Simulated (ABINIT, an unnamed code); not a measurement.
## CaF2 (Fluorite): G0W0 with ABINIT, start to end

Aim: the G0W0 gap of CaF2 (Fluorite) on PBE, step by step.

Calculated with ABINIT 10.8.3; PBE and many-body steps on it, plane waves.

**1. The structure**

It takes space group Fm-3m (No. 225, cubic). Conventional cell: a = 5.462 Å, b = 5.462 Å, c = 5.462 Å, α = 90.00°, β = 90.00°, γ = 90.00°. Nearest to Ca lie 8 F at 2.37 Å. F has 4 Ca at 2.37 Å nearest. Farther neighbours and most contacts between anions are not listed.

The cell and positions come from the Crystallography Open Database and are kept as given unless a step says otherwise.

**2. Ground state**

This step: ABINIT 10.8.3; DFT, PBE, plane waves, norm-conserving pseudopotentials.

The ground-state density comes first.

Input file run.abi:

```
acell 3*1.0 Angstrom
rprim 
  -0.000000000000 2.731000000000 2.731000000000
  2.731000000000 0.000000000000 2.731000000000
  2.731000000000 2.731000000000 -0.000000000000
ntypat 2
znucl 20 9
natom 3
typat 1 2 2
xred 
  0.000000000000 0.000000000000 0.000000000000
  0.250000000000 0.250000000000 0.250000000000
  0.750000000000 0.750000000000 0.750000000000
pp_dirpath "pseudos"
pseudos "Ca.upf, F.upf"
ecut 36
ngkpt 6 6 6
nshiftk 1
shiftk 0 0 0
kptopt 1
chksymbreak 0
nband 17
occopt 1
tolvrs 1e-10
nstep 60
prtwf 0
optforces 0
optstress 0
indata_prefix "in"
outdata_prefix "out"
tmpdata_prefix "tmp"
```

On the command line:

```bash
> OMP_NUM_THREADS=1 mpirun -n 4 abinit run.abi > log
```

Numbers of over 12 decimals in the logs are rounded to 6 here.

The program printed:

```text
.Version 10.8.3 of ABINIT. v10.8.2 released Aug 2026.

 Symmetries : space group Fm -3 m (#225); Bravais cF (face-center cubic)
================================================================================
 Values of the parameters that define the memory need of the present run
     intxc =       0    ionmov =       0      iscf =       7    lmnmax =       6
     lnmax =       6     mgfft =      40  mpssoang =       3    mqgrid =    3001
     natom =       3  nloc_mem =       1    nspden =       1   nspinor =       1
    nsppol =       1      nsym =      48    n1xccc =    2501    ntypat =       2
    occopt =       1   xclevel =       2
-    mband =          17        mffmem =           1         mkmem =           4
       mpw =        2858          nfft =       64000          nkpt =          16
================================================================================
  Rough estimation (10% accuracy) of disk space for files :
================================================================================

--------------------------------------------------------------------------------
------------- Echo of variables that govern the present computation ------------
--------------------------------------------------------------------------------
 -outvars: echo values of preprocessed input variables --------
            acell      1.8897261259E+00  1.8897261259E+00  1.8897261259E+00 Bohr

      chksymbreak           0
             ecut      3.60000000E+01 Hartree
-          fftalg         312

              ixc     -101130
              kpt      0.00000000E+00  0.00000000E+00  0.00000000E+00
                       1.66666667E-01  0.00000000E+00  0.00000000E+00
                       3.33333333E-01  0.00000000E+00  0.00000000E+00
                       5.00000000E-01  0.00000000E+00  0.00000000E+00
                       1.66666667E-01  1.66666667E-01  0.00000000E+00
                       3.33333333E-01  1.66666667E-01  0.00000000E+00
                       5.00000000E-01  1.66666667E-01  0.00000000E+00
                      -3.33333333E-01  1.66666667E-01  0.00000000E+00
                      -1.66666667E-01  1.66666667E-01  0.00000000E+00
   [... 5 further rows ...]
                      -3.33333333E-01  3.33333333E-01  1.66666667E-01
                      -3.33333333E-01  5.00000000E-01  1.66666667E-01
         kptrlatt        6    0    0      0    6    0      0    0    6
          kptrlen      4.37911969E+01
P           mkmem           4
            natom           3
            nband          17
            ngfft          40      40      40
             nkpt          16
            nstep          60
             nsym          48
           ntypat           2
              occ      2.000000  2.000000  2.000000  2.000000  2.000000  2.000000
                       2.000000  2.000000  2.000000  2.000000  2.000000  2.000000
                       0.000000  0.000000  0.000000  0.000000  0.000000
        optforces           0
        optstress           0
            prtwf           0
            rprim     -0.0000000000E+00  2.7310000000E+00  2.7310000000E+00
[...]
spgroup         225

           tolvrs      1.00000000E-10

             xred      0.0000000000E+00  0.0000000000E+00  0.0000000000E+00
[...]
znucl       20.00000    9.00000

================================================================================

 chkinp: Checking input parameters for consistency.

================================================================================
== DATASET  1 ==================================================================
-   mpi_nproc: 4, omp_nthreads: 1 (-1 if OMP is not activated)

--- !DatasetInfo
iteration_state: {dtset: 1, }
dimensions: {natom: 3, nkpt: 16, mband: 17, nsppol: 1, nspinor: 1, nspden: 1, mpw: 2858, }
cutoff_energies: {ecut:  36.0, pawecutdg:  -1.0, }
electrons: {nelect:   2.40000000E+01, charge:   0.00000000E+00, occopt:   1.00000000E+00, tsmear:   1.00000000E-02, }

 Real(R)+Recip(G) space primitive vectors, cartesian coordinates (Bohr,Bohr^-1):
 R(1)=  0.0000000  5.1608420  5.1608420  G(1)= -0.0968834  0.0968834  0.0968834
 R(2)=  5.1608420  0.0000000  5.1608420  G(2)=  0.0968834 -0.0968834  0.0968834
 R(3)=  5.1608420  5.1608420  0.0000000  G(3)=  0.0968834  0.0968834 -0.0968834
 Unit cell volume ucvol=  2.7491073E+02 bohr^3
 Angles (23,13,12)=  6.00000000E+01  6.00000000E+01  6.00000000E+01 degrees

 getcut: wavevector=  0.0000  0.0000  0.0000  ngfft=  40  40  40
         ecut(hartree)=     36.000   => boxcut(ratio)=   2.02912

--- Pseudopotential description ------------------------------------------------
- Ca Generated using ONCVPSP code by D. R. Hamann
- 20.00000  10.00000  171031                  znucl, zion, pspdat
12 -101130 2 -1 1766                          pspcod,pspxc,lmax,lloc,mmax
     nproj     2     2     2
  pspatm : epsatm=   12.33471919
         --- l  ekb(1:nproj) -->
[...]
pspatm: atomic psp has been read  and splines computed

- F Generated using ONCVPSP code by D. R. Hamann
-  9.00000   7.00000  171031                  znucl, zion, pspdat
12 -101130 2 -1 832                           pspcod,pspxc,lmax,lloc,mmax
     nproj     2     2     1
  pspatm : epsatm=    4.87625608
         --- l  ekb(1:nproj) -->
[...]
2   -2.441503
 pspatm: atomic psp has been read  and splines computed

   5.30093553E+02                                ecore*ucvol(ha*bohr**3)
--------------------------------------------------------------------------------

_setup2: Arith. and geom. avg. npw (full set) are    2834.199    2834.169

================================================================================

--- !BeginCycle
iteration_state: {dtset: 1, }
solver: {iscf: 7, nstep: 60, nline: 4, wfoptalg: 0, }
tolerances: {tolvrs: 1.00E-10, }

     iter   Etot(hartree)      deltaE(h)  residm     vres2
 ETOT  1  -88.154865761031    -8.815E+01 8.809E-02 2.741E+02
 ETOT  2  -88.178871974641    -2.401E-02 5.204E-02 3.053E+02
 ETOT  3  -88.283308138808    -1.044E-01 4.889E-03 5.949E+00
 ETOT  4  -88.284721903224    -1.414E-03 2.727E-03 1.712E-01
 ETOT  5  -88.284735409524    -1.351E-05 2.334E-03 1.300E-02
 ETOT  6  -88.284736052255    -6.427E-07 5.783E-03 3.836E-04
 ETOT  7  -88.284736062088    -9.832E-09 1.897E-03 4.369E-06
 ETOT  8  -88.284736063206    -1.119E-09 3.032E-03 6.264E-08
 ETOT  9  -88.284736063219    -1.276E-11 6.302E-04 3.478E-09
 ETOT 10  -88.284736063216     3.212E-12 8.414E-04 4.482E-11

 At SCF step   10       vres2   =  4.48E-11 < tolvrs=  1.00E-10 =>converged.

--- !ResultsGS
iteration_state: {dtset: 1, }
comment   : Summary of ground state results
lattice_vectors:
- [ -0.0000000,   5.1608420,   5.1608420, ]
- [  5.1608420,   0.0000000,   5.1608420, ]
- [  5.1608420,   5.1608420,  -0.0000000, ]
lattice_lengths: [   7.29853,    7.29853,    7.29853, ]
lattice_angles: [ 60.000,  60.000,  60.000, ] # degrees, (23, 13, 12)
lattice_volume:   2.7491073E+02
convergence: {deltae:  3.212E-12, res2:  4.482E-11, residm:  8.414E-04, diffor:  0.000E+00, }
etotal    :  -8.82847361E+01
entropy   :   0.00000000E+00
fermie    :   4.44485800E-02
cartesian_stress_tensor: null
pressure_GPa: null
xred      :
- [  0.0000E+00,   0.0000E+00,   0.0000E+00, Ca]
- [  2.5000E-01,   2.5000E-01,   2.5000E-01,  F]
- [  7.5000E-01,   7.5000E-01,   7.5000E-01,  F]
cartesian_forces: null
force_length_stats: {min: null, max: null, mean: null, }

 Integrated electronic density in atomic spheres:
 ------------------------------------------------
 Atom  Sphere_radius  Integrated_density
[...]
2        2.00000          7.07180361
    3        2.00000          7.07180361
================================================================================

 ----iterations are completed or convergence reached----

 Mean square residual over all n,k,spin=   73.289E-07; max=  84.140E-05
 reduced coordinates (array xred) for    3 atoms
       0.000000000000      0.000000000000      0.000000000000
       0.250000000000      0.250000000000      0.250000000000
       0.750000000000      0.750000000000      0.750000000000
 rms dE/dt=  0.0000E+00; max dE/dt=  0.0000E+00; dE/dt below (all hartree)
    1       0.000000000000      0.000000000000      0.000000000000
    2       0.000000000000      0.000000000000      0.000000000000
    3       0.000000000000      0.000000000000      0.000000000000

 cartesian coordinates (angstrom) at end:
    1      0.000000     0.000000     0.000000
    2      1.365500     1.365500     1.365500
    3      4.096500     4.096500     4.096500
 length scales=  1.889726125908  1.889726125908  1.889726125908 bohr
              =  1.000000000000  1.000000000000  1.000000000000 angstroms
 prteigrs : about to open file out_EIG
 Fermi (or HOMO) energy (hartree) =   0.04445   Average Vxc (hartree)=  -0.35627
 Eigenvalues (hartree) for nkpt=  16  k points:
 kpt#   1, nband= 17, wtk=  0.00463, kpt=  0.0000  0.0000  0.0000 (reduced coord)
  -1.27968   -0.68522   -0.65691   -0.57890   -0.57890   -0.57890   -0.03237   -0.03237
  -0.03237    0.03516    0.03516    0.03516    0.31390    0.38217    0.38217    0.45720
   0.45720
 prteigrs : prtvol=0 or 1, do not print more k-points.

--- !EnergyTerms
iteration_state     : {dtset: 1, }
comment             : Components of total free energy in Hartree
kinetic             :  4.57674087367182E+01
hartree             :  2.24567023832731E+01
xc                  : -1.85392509793916E+01
Ewald energy        : -6.00259886384456E+01
psp_core            :  1.92823882838467E+00
local_psp           : -7.79686075591100E+01
non_local_psp       : -1.90323883464443E+00
total_energy        : -8.82847360632157E+01
total_energy_eV     : -2.40235005264065E+03
band_energy         : -8.70401713979713E+00

== END DATASET(S) ==============================================================
================================================================================

 -outvars: echo values of variables after computation  --------
           etotal     -8.8284736063E+01
            nband          17
             nkpt          16
          spgroup         225
 [... the other variables as echoed above ...]

 Calculation completed.
```

Wall time 22 s (4 MPI ranks of Intel Xeon Platinum 8259CL at 2.50GHz (Skylake/Cascade Lake), shared host); peak memory 0.34 GiB; 86 s of CPU time.

Numbers from this step:

- total energy: -2402.3501 eV
- gap: 7.332 eV
- k of the valence top: 0.5, 0.5, 0
- k of the conduction bottom: 0, 0, 0
- least direct gap: 7.585 eV

The gap is indirect, with the least direct gap 0.25 eV higher.

**3. Bands along the symmetry lines**

The cheap functional maps the bands first; the places of the edges decide which points the dearer methods must see.

Input file run.abi:

```
acell 3*1.0 Angstrom
rprim 
  -0.000000000000 2.731000000000 2.731000000000
  2.731000000000 0.000000000000 2.731000000000
  2.731000000000 2.731000000000 -0.000000000000
ntypat 2
znucl 20 9
natom 3
typat 1 2 2
xred 
  0.000000000000 0.000000000000 0.000000000000
  0.250000000000 0.250000000000 0.250000000000
  0.750000000000 0.750000000000 0.750000000000
pp_dirpath "pseudos"
pseudos "Ca.upf, F.upf"
ecut 36
iscf -2
irdden 1
kptopt 0
nkpt 50
kpt 
  0.00000000 0.00000000 0.00000000
  0.06250000 0.00000000 0.06250000
  0.12500000 0.00000000 0.12500000
  0.18750000 0.00000000 0.18750000
  0.25000000 0.00000000 0.25000000
  0.31250000 0.00000000 0.31250000
  0.37500000 0.00000000 0.37500000
  0.43750000 0.00000000 0.43750000
  0.50000000 0.00000000 0.50000000
  0.51562500 0.03125000 0.51562500
  0.53125000 0.06250000 0.53125000
  0.54687500 0.09375000 0.54687500
  0.56250000 0.12500000 0.56250000
  0.57812500 0.15625000 0.57812500
  0.59375000 0.18750000 0.59375000
  0.60937500 0.21875000 0.60937500
  0.62500000 0.25000000 0.62500000
  0.37500000 0.37500000 0.75000000
  0.32812500 0.32812500 0.65625000
  0.28125000 0.28125000 0.56250000
  0.23437500 0.23437500 0.46875000
  0.18750000 0.18750000 0.37500000
  0.14062500 0.14062500 0.28125000
  0.09375000 0.09375000 0.18750000
  0.04687500 0.04687500 0.09375000
  0.00000000 0.00000000 0.00000000
  0.06250000 0.06250000 0.06250000
  0.12500000 0.12500000 0.12500000
  0.18750000 0.18750000 0.18750000
  0.25000000 0.25000000 0.25000000
  0.31250000 0.31250000 0.31250000
  0.37500000 0.37500000 0.37500000
  0.43750000 0.43750000 0.43750000
  0.50000000 0.50000000 0.50000000
  0.50000000 0.46875000 0.53125000
  0.50000000 0.43750000 0.56250000
  0.50000000 0.40625000 0.59375000
  0.50000000 0.37500000 0.62500000
  0.50000000 0.34375000 0.65625000
  0.50000000 0.31250000 0.68750000
  0.50000000 0.28125000 0.71875000
  0.50000000 0.25000000 0.75000000
  0.50000000 0.21875000 0.71875000
  0.50000000 0.18750000 0.68750000
  0.50000000 0.15625000 0.65625000
  0.50000000 0.12500000 0.62500000
  0.50000000 0.09375000 0.59375000
  0.50000000 0.06250000 0.56250000
  0.50000000 0.03125000 0.53125000
  0.50000000 0.00000000 0.50000000
istwfk *1
nband 19
nbdbuf 2
tolwfr 1e-08
nstep 40
prtwf 0
prtvol 0
indata_prefix "in"
outdata_prefix "out"
tmpdata_prefix "tmp"
```

The program printed:

```text
.Version 10.8.3 of ABINIT. v10.8.2 released Aug 2026.

 Symmetries : space group Fm -3 m (#225); Bravais cF (face-center cubic)
[... echo of the input left out ...]
== DATASET  1 ==================================================================
-   mpi_nproc: 4, omp_nthreads: 1 (-1 if OMP is not activated)

--- !DatasetInfo
iteration_state: {dtset: 1, }
dimensions: {natom: 3, nkpt: 50, mband: 19, nsppol: 1, nspinor: 1, nspden: 1, mpw: 2874, }
cutoff_energies: {ecut:  36.0, pawecutdg:  -1.0, }
electrons: {nelect:   2.40000000E+01, charge:   0.00000000E+00, occopt:   1.00000000E+00, tsmear:   1.00000000E-02, }

 Real(R)+Recip(G) space primitive vectors, cartesian coordinates (Bohr,Bohr^-1):
 R(1)=  0.0000000  5.1608420  5.1608420  G(1)= -0.0968834  0.0968834  0.0968834
 R(2)=  5.1608420  0.0000000  5.1608420  G(2)=  0.0968834 -0.0968834  0.0968834
 R(3)=  5.1608420  5.1608420  0.0000000  G(3)=  0.0968834  0.0968834 -0.0968834
 Unit cell volume ucvol=  2.7491073E+02 bohr^3
 Angles (23,13,12)=  6.00000000E+01  6.00000000E+01  6.00000000E+01 degrees

 getcut: wavevector=  0.0000  0.0000  0.0000  ngfft=  40  40  40
         ecut(hartree)=     36.000   => boxcut(ratio)=   2.02912

--- Pseudopotential description ------------------------------------------------
- Ca Generated using ONCVPSP code by D. R. Hamann
- 20.00000  10.00000  171031                  znucl, zion, pspdat
12 -101130 2 -1 1766                          pspcod,pspxc,lmax,lloc,mmax
     nproj     2     2     2
  pspatm : epsatm=   12.33471919
         --- l  ekb(1:nproj) -->
             0   10.063789    0.972391
             1    3.049878    0.471799
             2   -3.406671   -1.078890
 pspatm: atomic psp has been read  and splines computed

- F Generated using ONCVPSP code by D. R. Hamann
-  9.00000   7.00000  171031                  znucl, zion, pspdat
12 -101130 2 -1 832                           pspcod,pspxc,lmax,lloc,mmax
     nproj     2     2     1
  pspatm : epsatm=    4.87625608
         --- l  ekb(1:nproj) -->
[...]
2   -2.441503
 pspatm: atomic psp has been read  and splines computed

--------------------------------------------------------------------------------

================================================================================
 prteigrs : about to open file out_EIG
 Non-SCF case, kpt    1 (  0.00000  0.00000  0.00000), residuals and eigenvalues=
  1.90E-09  6.74E-09  7.42E-09  1.22E-09  2.24E-09  4.17E-09  2.64E-09  3.02E-09
  2.39E-09  3.12E-09  6.04E-09  6.53E-09  9.95E-10  5.94E-09  8.03E-09  9.79E-09
[...]
-1.2797E+00 -6.8522E-01 -6.5691E-01 -5.7890E-01 -5.7890E-01 -5.7890E-01
 -3.2367E-02 -3.2367E-02 -3.2367E-02  3.5160E-02  3.5160E-02  3.5160E-02
  3.1390E-01  3.8217E-01  3.8217E-01  4.5720E-01  4.5720E-01  4.5720E-01
  6.6866E-01
 Non-SCF case, kpt    2 (  0.06250  0.00000  0.06250), residuals and eigenvalues=
  7.73E-09  6.58E-09  4.58E-09  1.60E-09  7.62E-09  2.50E-09  1.93E-09  3.07E-09
[...]
6.6486E-01
 Non-SCF case, kpt    3 (  0.12500  0.00000  0.12500), residuals and eigenvalues=
[...]
6.5618E-01
[...]
Non-SCF case, kpt   49 (  0.50000  0.03125  0.53125), residuals and eigenvalues=
[...]
5.8984E-01
 Non-SCF case, kpt   50 (  0.50000  0.00000  0.50000), residuals and eigenvalues=
[...]
-5.4144E-02 -1.5724E-02 -1.5724E-02  3.1282E-02  3.1282E-02  4.4449E-02
  3.4376E-01  3.9508E-01  4.1553E-01  4.4421E-01  4.4421E-01  5.3467E-01
  5.9030E-01

--- !ResultsGS
iteration_state: {dtset: 1, }
comment   : Summary of ground state results
lattice_vectors:
- [ -0.0000000,   5.1608420,   5.1608420, ]
- [  5.1608420,   0.0000000,   5.1608420, ]
- [  5.1608420,   5.1608420,  -0.0000000, ]
lattice_lengths: [   7.29853,    7.29853,    7.29853, ]
lattice_angles: [ 60.000,  60.000,  60.000, ] # degrees, (23, 13, 12)
lattice_volume:   2.7491073E+02
convergence: {deltae:  0.000E+00, res2:  0.000E+00, residm:  9.965E-09, diffor:  0.000E+00, }
etotal    :  -8.82847361E+01
entropy   :   0.00000000E+00
fermie    :   4.44485800E-02
cartesian_stress_tensor: null
pressure_GPa: null
xred      :
- [  0.0000E+00,   0.0000E+00,   0.0000E+00, Ca]
- [  2.5000E-01,   2.5000E-01,   2.5000E-01,  F]
- [  7.5000E-01,   7.5000E-01,   7.5000E-01,  F]
cartesian_forces: null
force_length_stats: {min: null, max: null, mean: null, }

 Integrated electronic density in atomic spheres:
 ------------------------------------------------
 Atom  Sphere_radius  Integrated_density
[...]
================================================================================

 ----iterations are completed or convergence reached----

 Mean square residual over all n,k,spin=   51.124E-10; max=  99.648E-10
 reduced coordinates (array xred) for    3 atoms
[...]
cartesian coordinates (angstrom) at end:
    1      0.000000     0.000000     0.000000
    2      1.365500     1.365500     1.365500
    3      4.096500     4.096500     4.096500
 length scales=  1.889726125908  1.889726125908  1.889726125908 bohr
              =  1.000000000000  1.000000000000  1.000000000000 angstroms
 prteigrs : about to open file out_EIG
 Eigenvalues (hartree) for nkpt=  50  k points:
 kpt#   1, nband= 19, wtk=  1.00000, kpt=  0.0000  0.0000  0.0000 (reduced coord)
[...]
kpt#   2, nband= 19, wtk=  1.00000, kpt=  0.0625  0.0000  0.0625 (reduced coord)
[...]
kpt#   3, nband= 19, wtk=  1.00000, kpt=  0.1250  0.0000  0.1250 (reduced coord)
[...]
kpt#  49, nband= 19, wtk=  1.00000, kpt=  0.5000  0.0313  0.5313 (reduced coord)
[...]
0.44424    0.53686    0.58984
 kpt#  50, nband= 19, wtk=  1.00000, kpt=  0.5000  0.0000  0.5000 (reduced coord)
  -1.27807   -0.69775   -0.66805   -0.58268   -0.58268   -0.55409   -0.05414   -0.01572
  -0.01572    0.03128    0.03128    0.04445    0.34376    0.39508    0.41553    0.44421
   0.44421    0.53467    0.59030

== END DATASET(S) ==============================================================
================================================================================

 -outvars: echo values of variables after computation  --------
            nband          19
             nkpt          50
          spgroup         225
 [... the other variables as echoed above ...]

 Calculation completed.
```

It took 28 s on 4 MPI ranks; peak memory 0.31 GiB; 1.9 min of CPU time.

Numbers from this step:

- gap: 7.332 eV
- k of the valence top: 0.5, 0, 0.5
- k of the conduction bottom: 0, 0, 0
- least direct gap: 7.585 eV

The gap is 7.332 eV, as in the run before at this level.

The electronic bands at the labelled points (eV, zero at the top of the highest filled band):

```
    point  band 9  band 10  band 11  band 12  band 13  band 14  band 15  band 16
        Γ   -2.09    -0.25    -0.25    -0.25     7.33     9.19     9.19    11.23
  halfway   -1.60    -1.13    -0.25    -0.25     8.63     9.51     9.61    10.51
        X   -1.64    -0.36    -0.36     0.00     8.14     9.54    10.10    10.88
  halfway   -1.60    -0.43    -0.38    -0.02     8.22     9.59    10.02    10.67
        U   -1.49    -0.64    -0.44    -0.10     8.40     9.73     9.83    10.36
jump to K   -1.49    -0.64    -0.44    -0.10     8.40     9.73     9.83    10.36
  halfway   -1.33    -1.17    -0.80    -0.22     8.82     9.29     9.58    10.57
        Γ   -2.09    -0.25    -0.25    -0.25     7.33     9.19     9.19    11.23
  halfway   -1.67    -0.81    -0.50    -0.50     8.63     9.30     9.30    10.85
        L   -1.28    -1.23    -0.83    -0.83     9.40     9.40     9.77    10.77
  halfway   -1.26    -0.96    -0.49    -0.42     8.75     9.58     9.88    10.33
        W   -1.03    -1.03    -0.27    -0.09     8.47     9.76     9.95     9.95
  halfway   -1.47    -0.56    -0.32    -0.04     8.29     9.64     9.95    10.48
        X   -1.64    -0.36    -0.36     0.00     8.14     9.54    10.10    10.88
```

[end of part 1 of 2]

[Paths, hosts, dates, memory and timing lines, banners, echoed tables and standing remarks are left out of the program output.]

[Logs are printed without paths, hosts, clocks, repeated set-up lines and the standing remarks that a program may print on its own settings, such as how far it seeks lower states.]

[Runs of the session that timed out or met a known fault of the program may be left out.]

[Hosts, paths, dates, database ids (printed as entryN), source tags and the programs' standing remarks are cut or masked in the printed files.]

[G0W0 gaps are taken among the corrected bands and points alone; a level outside them can change the order at an edge.]

[Where the unnamed code stands beside ABINIT at settings called matched, ABINIT's density can come from a denser mesh and the files from another edition; pairs whose starting gaps differed by over 0.03 eV were left out, so agreement reads better than it is.]
